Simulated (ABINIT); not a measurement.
## InP (F-43m): a self-consistent loop beyond G0W0, cycle by cycle

Wanted: G0W0 and self-consistent gaps of InP (F-43m), with the cost of the cycles.

Calculated with ABINIT 10.8.3; PBE and many-body steps on it, plane waves.

The database entry behind the starting cell differs from later determinations by our own check (0.1 to 0.3 % short, probably kX units), so it need not match the best structure at ambient conditions.

**1. Starting point**

It takes space group F-43m (No. 216, cubic). The conventional cell has a = 5.861 Å, b = 5.861 Å, c = 5.861 Å, α = 90.00°, β = 90.00°, γ = 90.00°. Nearest to In lie 4 P at 2.54 Å. Nearest to P lie 4 In at 2.54 Å. Farther neighbours are not listed.

As a file:

```cif
data_structure
_symmetry_space_group_name_H-M 'F-43m'
_symmetry_Int_Tables_number 216
_cell_length_a 5.8610
_cell_length_b 5.8610
_cell_length_c 5.8610
_cell_angle_alpha 90.000
_cell_angle_beta 90.000
_cell_angle_gamma 90.000
_cell_volume 201.33
loop_
_atom_site_label
_atom_site_type_symbol
_atom_site_symmetry_multiplicity
_atom_site_Wyckoff_symbol
_atom_site_fract_x
_atom_site_fract_y
_atom_site_fract_z
_atom_site_occupancy
In1 In 4 a 0.00000 0.00000 0.00000 1
P1 P 4 d 0.25000 0.25000 0.75000 1
```

The cell and positions come from the Crystallography Open Database and are kept as given unless a step says otherwise.

**2. Empty states on the mesh, 6×6×6 mesh, 152 bands**

This step: ABINIT 10.8.3; DFT, PBE, plane waves, norm-conserving pseudopotentials.

The sums over transitions need many empty states on a uniform mesh; this step solves for them.

Contents of run.abi:

```
acell 3*1.0 Angstrom
rprim 
  0.000000000000 2.930500000000 2.930500000000
  2.930500000000 -0.000000000000 2.930500000000
  2.930500000000 2.930500000000 0.000000000000
ntypat 2
znucl 49 15
natom 2
typat 1 2
xred 
  0.000000000000 0.000000000000 0.000000000000
  0.250000000000 0.250000000000 0.250000000000
pp_dirpath "pseudos"
pseudos "In.upf, P.upf"
ecut 33
ngkpt 6 6 6
nshiftk 1
shiftk 0 0 0
kptopt 1
chksymbreak 0
irdden 1
istwfk *1
nband 152
prtvol 0
optdriver 6
gwr_task "HDIAGO"
paral_kgb 0
occopt 1
indata_prefix "in"
outdata_prefix "out"
tmpdata_prefix "tmp"
```

Run with:

```console
OMP_NUM_THREADS=1 mpirun -n 8 abinit run.abi > log
```

What it wrote:

```text
.Version 10.8.3 of ABINIT. v10.8.2 released Aug 2026.

 Symmetries : space group F-4 3 m (#216); Bravais cF (face-center cubic)
[... echo of the input left out ...]
== DATASET  1 ==================================================================
-   mpi_nproc: 8, omp_nthreads: 1 (-1 if OMP is not activated)

--- !DatasetInfo
iteration_state: {dtset: 1, }
dimensions: {natom: 2, nkpt: 16, mband: 152, nsppol: 1, nspinor: 1, nspden: 1, mpw: 3119, }
cutoff_energies: {ecut:  33.0, pawecutdg:  -1.0, }
[...]
Direct band gap semiconductor
 Fundamental gap:     0.709 (eV)
   VBM:     4.964 (eV) at k: [ 0.0000E+00,  0.0000E+00,  0.0000E+00]
   CBM:     5.673 (eV) at k: [ 0.0000E+00,  0.0000E+00,  0.0000E+00]
 Direct gap:         0.709 (eV) at k: [ 0.0000E+00,  0.0000E+00,  0.0000E+00]

== END DATASET(S) ==============================================================
================================================================================

 -outvars: echo values of variables after computation  --------
           etotal      0.0000000000E+00
            nband         152
             nkpt          16
          spgroup         216
 [... the other variables as echoed above ...]

 Calculation completed.
```

Elapsed: 52 s, on 8 MPI ranks of Intel Xeon Platinum 8488C (Sapphire Rapids), shared host; peak memory 4.6 GiB; 6.8 min of CPU time.

Numbers from this step:

* gap: 0.7091 eV
* k of the valence top: 0, 0, 0
* k of the conduction bottom: 0, 0, 0
* least direct gap: 0.7091 eV
* k points computed: 16
* lowest point of the top converged band, above the valence top: 98.8844 eV

On this mesh the gap is 0.709 eV.

The density comes from a self-consistent run that is not shown.

**3. Screening, 6×6×6 mesh, 144 bands, screening to 163.3 eV**

The RPA dielectric matrix is built and inverted for each q.

This step: RPA screening on PBE, plane waves, norm-conserving pseudopotentials.

run.abi: that of step 2 with these lines changed.

```diff
@@ -20,10 +20,11 @@
 chksymbreak 0
-irdden 1
 istwfk *1
-nband 152
-prtvol 0
-optdriver 6
-gwr_task "HDIAGO"
-paral_kgb 0
 occopt 1
+irdwfk 1
+optdriver 3
+nband 144
+ecuteps 6
+inclvkb 2
+awtr 1
+symchi 1
 indata_prefix "in"
```

What it wrote:

```text
.Version 10.8.3 of ABINIT. v10.8.2 released Aug 2026.

 Symmetries : space group F-4 3 m (#216); Bravais cF (face-center cubic)
[... echo of the input left out ...]
== DATASET  1 ==================================================================
-   mpi_nproc: 8, omp_nthreads: 1 (-1 if OMP is not activated)

--- !DatasetInfo
iteration_state: {dtset: 1, }
dimensions: {natom: 2, nkpt: 16, mband: 144, nsppol: 1, nspinor: 1, nspden: 1, mpw: 3119, }
cutoff_energies: {ecut:  33.0, pawecutdg:  -1.0, }
electrons: {nelect:   2.60000000E+01, charge:   0.00000000E+00, occopt:   1.00000000E+00, tsmear:   1.00000000E-02, }

 SCREENING: Calculation of the susceptibility and dielectric matrices

 Based on a program developped by R.W. Godby, V. Olevano, G. Onida, and L. Reining.
 Incorporated in ABINIT by V. Olevano, G.-M. Rignanese, and M. Torrent.
.Using double precision arithmetic ; gwpc =  8

[... cell and pseudopotentials left out ...]
--------------------------------------------------------------------------------

 ==== K-mesh for the wavefunctions ====
 Number of points in the irreducible wedge :    16
[... list of points left out ...]
 Together with 24 symmetry operations and time-reversal symmetry
 yields   216 points in the full Brillouin Zone.

 ==== Q-mesh for the screening function ====
 Number of points in the irreducible wedge :    16
[... list of points left out ...]
 Together with 24 symmetry operations and time-reversal symmetry
 yields   216 points in the full Brillouin Zone.

 setmesh: FFT mesh size selected  =    30x   30x   30
          total number of points  =        27000

 vcoul_init : cutoff-mode = AUXILIARY_FUNCTION
 q-points for optical limit:   1
     1)      0.000010    0.000020    0.000030

- screening: taking advantage of time-reversal symmetry
- Maximum band index for partially occupied states nbvw = 13
- Remaining bands to be divided among processors   nbcw = 131
- Number of bands treated by each node ~16

 Number of electrons calculated from density =   26.0000; Expected =   26.0000
 average of density, n =  0.076546
 r_s =    1.4610
 omega_plasma =   26.6880 [eV]

 calculating chi0 at frequencies [eV] :
  1    0.000000E+00    0.000000E+00
  2    0.000000E+00    2.668802E+01

--------------------------------------------------------------------------------
  q-point number  1        q = ( 0.000000, 0.000000, 0.000000) [r.l.u.]
--------------------------------------------------------------------------------
[... chi0 elements left out ...]
 For q-point:  0.000010 0.000020 0.000030
  dielectric constant =  20.3355
  dielectric constant without local fields =  21.5707

  Average fulfillment of the sum rule on Im[epsilon] for q-point    1 :     70.86  [%]
[... wings left out ...]
  q-point number  2        q = ( 0.166667, 0.000000, 0.000000) [r.l.u.]
--------------------------------------------------------------------------------
[... chi0 elements left out ...]
  Average fulfillment of the sum rule on Im[epsilon] for q-point    2 :     84.52  [%]

 [... 14 further q-points ...]
```

Elapsed: 2.8 min, on 8 MPI ranks; peak memory 2.7 GiB; 23 min of CPU time.

This step gave:

| Quantity | Value |
| --- | --- |
| ε∞ with local fields, on this mesh, along the program's q direction | 20.34 |
| the same without local fields | 21.57 |
| plasma frequency | 26.69 eV |
| plane waves in the screening matrix | 259 |

Local fields lower ε∞ by 6 %.

**4. G0W0**

The self-energy is evaluated for the states that the input lists, and the levels follow from it, in one-shot runs by the linearised quasiparticle equation.

This step: G0W0 on PBE, plane waves, norm-conserving pseudopotentials.

run.abi: that of step 3 with these lines changed.

```diff
@@ -23,8 +23,15 @@
 irdwfk 1
-optdriver 3
+optdriver 4
 nband 144
+gwcalctyp 0
+ecutsigx 33
+symsigma 1
+nkptgw 1
+kptgw 
+  0.0000000000 0.0000000000 0.0000000000
+bdgw 
+  11 17
 ecuteps 6
-inclvkb 2
-awtr 1
-symchi 1
+irdscr 1
+ppmodel 1
 indata_prefix "in"
```

What it wrote:

```text
.Version 10.8.3 of ABINIT. v10.8.2 released Aug 2026.

 Symmetries : space group F-4 3 m (#216); Bravais cF (face-center cubic)
[... echo of the input left out ...]
== DATASET  1 ==================================================================
-   mpi_nproc: 8, omp_nthreads: 1 (-1 if OMP is not activated)

--- !DatasetInfo
iteration_state: {dtset: 1, }
dimensions: {natom: 2, nkpt: 16, mband: 144, nsppol: 1, nspinor: 1, nspden: 1, mpw: 3119, }
cutoff_energies: {ecut:  33.0, pawecutdg:  -1.0, }
electrons: {nelect:   2.60000000E+01, charge:   0.00000000E+00, occopt:   1.00000000E+00, tsmear:   1.00000000E-02, }

 SIGMA: Calculation of the GW corrections

 Based on a program developped by R.W. Godby, V. Olevano, G. Onida, and L. Reining.
 Incorporated in ABINIT by V. Olevano, G.-M. Rignanese, and M. Torrent.
.Using double precision arithmetic ; gwpc =  8

[... cell and pseudopotentials left out ...]
--------------------------------------------------------------------------------

 ==== K-mesh for the wavefunctions ====
 Number of points in the irreducible wedge :    16
[... list of points left out ...]
 Together with 24 symmetry operations and time-reversal symmetry
 yields   216 points in the full Brillouin Zone.

 ==== Q-mesh for screening function ====
 Number of points in the irreducible wedge :    16
[... list of points left out ...]
 Together with 24 symmetry operations and time-reversal symmetry
 yields   216 points in the full Brillouin Zone.

 vcoul_init : cutoff-mode = AUXILIARY_FUNCTION
 q-points for optical limit:   1
     1)      0.000010    0.000020    0.000030
 setmesh: FFT mesh size selected  =    45x   45x   45
          total number of points  =        91125

 Number of electrons calculated from density =   26.0000; Expected =   26.0000
 average of density, n =  0.076546
 r_s =    1.4610
 omega_plasma =   26.6880 [eV]

 === KS Band Gaps ===
  >>>> For spin  1
   Minimum direct gap =   0.7091 [eV], located at k-point      :   0.0000  0.0000  0.0000
   Fundamental gap    =   0.7091 [eV], Top of valence bands at :   0.0000  0.0000  0.0000
                                       Bottom of conduction at :   0.0000  0.0000  0.0000
 SIGMA fundamental parameters:
 PLASMON POLE MODEL  1
 number of plane-waves for SigmaX                 3119
 number of plane-waves for SigmaC and W            259
 number of plane-waves for wavefunctions          3119
 number of bands                                   144
 number of independent spin polarizations            1
 number of spinorial components                      1
 number of k-points in IBZ                          16
 number of q-points in IBZ                          16
 number of symmetry operations                      24
 number of k-points in BZ                          216
 number of q-points in BZ                          216
 number of frequencies for dSigma/dE                 9
 frequency step for dSigma/dE [eV]                0.25
 number of omega for Sigma on real axis              0
 max omega for Sigma on real axis  [eV]           0.00
 zcut for avoiding poles [eV]                     0.10

 EPSILON^-1 parameters (SCR file):
 dimension of the eps^-1 matrix on file            259
 dimension of the eps^-1 matrix used               259
 number of plane-waves for wavefunctions          3119
 number of bands                                   144
 number of q-points in IBZ                          16
 number of frequencies                               2
 number of real frequencies                          1
 number of imag frequencies                          1

 matrix elements of self-energy operator (all in [eV])

 Perturbative Calculation

--- !SelfEnergy_ee
iteration_state: {dtset: 1, }
kpoint     : [   0.000,    0.000,    0.000, ]
spin       : 1
KS_gap     :    0.709
QP_gap     :    1.391
Delta_QP_KS:    0.681
data: !SigmaeeData |
     Band     E0 <VxcDFT>   SigX SigC(E0)      Z dSigC/dE  Sig(E)    E-E0       E
       11   4.964 -12.907 -14.640   0.910   0.776  -0.289 -13.546  -0.639   4.325
       12   4.964 -12.907 -14.640   0.910   0.776  -0.289 -13.546  -0.639   4.325
       13   4.964 -12.907 -14.640   0.910   0.776  -0.289 -13.546  -0.639   4.325
       14   5.673 -11.734  -8.075  -3.607   0.792  -0.263 -11.692   0.042   5.715
       15   9.052 -10.798  -6.406  -4.203   0.795  -0.258 -10.648   0.150   9.202
       16   9.052 -10.798  -6.406  -4.203   0.795  -0.258 -10.648   0.150   9.202
       17   9.052 -10.798  -6.406  -4.203   0.795  -0.258 -10.648   0.150   9.202

== END DATASET(S) ==============================================================
================================================================================

 -outvars: echo values of variables after computation  --------
           etotal      0.0000000000E+00
            nband         144
             nkpt          16
          spgroup         216
 [... the other variables as echoed above ...]

 Calculation completed.
```

Elapsed: 13 s, on 8 MPI ranks; peak memory 2.4 GiB.

This step gave:

| Item | Value |
| --- | --- |
| G0W0 gap on the points computed | 1.390 eV |
| starting gap on the mesh | 0.7091 eV |
| k of the valence top | 0, 0, 0 |
| k of the conduction bottom | 0, 0, 0 |
| Z at the valence top | 0.776 |
| Z at the conduction bottom | 0.792 |
| least direct G0W0 gap on the computed points | 1.390 eV |

The gap on the mesh goes from 0.71 eV to 1.39 eV, a correction of +0.68 eV.

(Part 1 of 2 ends here.)

[Paths, hosts, dates, memory and timing lines, banners, echoed tables and standing remarks are left out of the program output.]

[Logs are printed without paths, hosts, clocks, repeated set-up lines and the standing remarks that a program may print on its own settings, such as how far it seeks lower states.]

[Runs of the session that timed out or met a known fault of the program may be left out.]

[Hosts, paths, dates, database ids (printed as entryN), source tags and the programs' standing remarks are cut or masked in the printed files.]

[G0W0 gaps are taken among the corrected bands and points alone; a level outside them can change the order at an edge.]

[Where the unnamed code stands beside ABINIT at settings called matched, ABINIT's density can come from a denser mesh and the files from another edition; pairs whose starting gaps differed by over 0.03 eV were left out, so agreement reads better than it is.]
